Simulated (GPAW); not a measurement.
Consider YB2 (P6/mmm).

```cif
data_structure
_symmetry_space_group_name_H-M 'P 1'
_symmetry_Int_Tables_number 1
_cell_length_a 3.3042
_cell_length_b 3.3042
_cell_length_c 3.8465
_cell_angle_alpha 90.000
_cell_angle_beta 90.000
_cell_angle_gamma 120.000
_cell_volume 36.37
loop_
_atom_site_label
_atom_site_type_symbol
_atom_site_fract_x
_atom_site_fract_y
_atom_site_fract_z
_atom_site_occupancy
Y1 Y 0.00000 0.00000 0.00000 1
B2 B 0.66667 0.33333 0.50000 1
B3 B 0.33333 0.66667 0.50000 1
```

Absorber: atom 1, with 12 B at 2.71 Å (12-fold, site symmetry 6/mmm). Method: GPAW, LDA, excited-electron core hole (neutral cell), 24-atom cell with 6.6 Å between holes, 4×4×3 k points, dipole transitions, Gaussian full width 1.5 eV up to 4 eV, rising linearly to 3.5 eV at 25 eV.

Q: What does the Y L₃ edge look like?

Main maxima up to 30 eV above the zero (height): 4.4 eV (3.03) and 26.6 eV (0.76). At an L edge the dipole rule selects empty d (and weakly s) states on the absorber, and the strong line at the onset measures the empty part of its d band. 

The Y L₃ spectrum (energy from the lowest empty level; intensity scaled to a mean of 1 over the first 20 eV; polarised curves are means over the symmetry-equivalent atoms):

| E (eV) | isotropic | ε ⊥ c | ε ∥ c |
| --- | --- | --- | --- |
| -2.0 | 0.00 | 0.00 | 0.00 |
| -1.4 | 0.01 | 0.01 | 0.01 |
| -0.8 | 0.08 | 0.07 | 0.10 |
| -0.2 | 0.28 | 0.25 | 0.34 |
| 0.4 | 0.51 | 0.46 | 0.61 |
| 1.0 | 0.66 | 0.59 | 0.79 |
| 1.6 | 0.99 | 0.92 | 1.14 |
| 2.2 | 1.48 | 1.42 | 1.60 |
| 2.8 | 1.97 | 1.97 | 1.97 |
| 3.4 | 2.52 | 2.50 | 2.56 |
| 4.0 | 2.96 | 2.87 | 3.15 |
| 4.6 | 2.98 | 2.89 | 3.15 |
| 5.2 | 2.60 | 2.60 | 2.61 |
| 5.8 | 2.17 | 2.23 | 2.04 |
| 6.4 | 1.76 | 1.84 | 1.60 |
| 7.0 | 1.37 | 1.42 | 1.26 |
| 7.6 | 1.07 | 1.09 | 1.03 |
| 8.2 | 0.86 | 0.86 | 0.85 |
| 8.8 | 0.71 | 0.71 | 0.72 |
| 9.4 | 0.64 | 0.63 | 0.68 |
| 10.0 | 0.64 | 0.61 | 0.72 |
| 10.6 | 0.65 | 0.60 | 0.74 |
| 11.2 | 0.60 | 0.56 | 0.68 |
| 11.8 | 0.52 | 0.50 | 0.55 |
| 12.4 | 0.42 | 0.42 | 0.41 |
| 13.0 | 0.35 | 0.36 | 0.31 |
| 13.6 | 0.31 | 0.34 | 0.25 |
| 14.2 | 0.30 | 0.34 | 0.22 |
| 14.8 | 0.32 | 0.37 | 0.23 |
| 15.4 | 0.36 | 0.41 | 0.27 |
| 16.0 | 0.41 | 0.45 | 0.33 |
| 16.6 | 0.45 | 0.48 | 0.39 |
| 17.2 | 0.48 | 0.50 | 0.44 |
| 17.8 | 0.50 | 0.51 | 0.47 |
| 18.4 | 0.50 | 0.50 | 0.48 |
| 19.0 | 0.48 | 0.49 | 0.47 |
| 19.6 | 0.46 | 0.47 | 0.45 |
| 20.2 | 0.45 | 0.46 | 0.43 |
| 20.8 | 0.46 | 0.47 | 0.44 |
| 21.4 | 0.49 | 0.49 | 0.47 |
| 22.0 | 0.53 | 0.53 | 0.51 |
| 22.6 | 0.57 | 0.58 | 0.55 |
| 23.2 | 0.61 | 0.62 | 0.59 |
| 23.8 | 0.64 | 0.66 | 0.61 |
| 24.4 | 0.67 | 0.69 | 0.64 |
| 25.0 | 0.71 | 0.71 | 0.69 |
| 25.6 | 0.74 | 0.72 | 0.76 |
| 26.2 | 0.76 | 0.72 | 0.83 |
| 26.8 | 0.76 | 0.70 | 0.88 |
| 27.4 | 0.75 | 0.67 | 0.90 |
| 28.0 | 0.73 | 0.65 | 0.89 |
| 28.6 | 0.70 | 0.63 | 0.85 |
| 29.2 | 0.68 | 0.61 | 0.80 |
| 29.8 | 0.65 | 0.60 | 0.75 |
| 30.4 | 0.63 | 0.59 | 0.71 |
| 31.0 | 0.60 | 0.57 | 0.67 |
| 31.6 | 0.58 | 0.56 | 0.63 |

Only the L₃ part is meant: spin–orbit coupling of the core level isn't computed and the L₂ copy isn't added. The mesh is coarse (0.27 Å⁻¹ between points), so small maxima may be mesh ripples. The structure is a published determination, not relaxed.

Wall times of the underlying runs (GPAW, LDA, YB2, cutoff 430 eV), all on 4 MPI ranks of Arm Neoverse V2, shared host:

| run | atoms | k-mesh | spectrum's k-mesh | empty bands | core hole | wall time |
| --- | --- | --- | --- | --- | --- | --- |
| SCF | 3 | 9×9×7 | – | – | – | 4.4 s |
| core-level spectrum | 24 | 4×4×3 | 4×4×3 | 216 | XCH | 4.8 min |

[Banner, clock and machine lines of the logs are left out without a mark of their own.]

[Logs are printed without paths, hosts, clocks, repeated set-up lines and the standing remarks that a program may print on its own settings, such as how far it seeks lower states.]

[Hosts, paths, dates, database ids (printed as entryN), source tags and the programs' standing remarks are cut or masked in the printed files.]

[Lists of maxima count a maximum above −3 eV only where it reaches 4 % of the highest in the window and stands out from its surroundings by 2 % of it (1.5 % where it reaches 55 %); shoulders and weaker maxima are passed over, and of the rest the first, up to two pre-edge ones and the few strongest are named.]
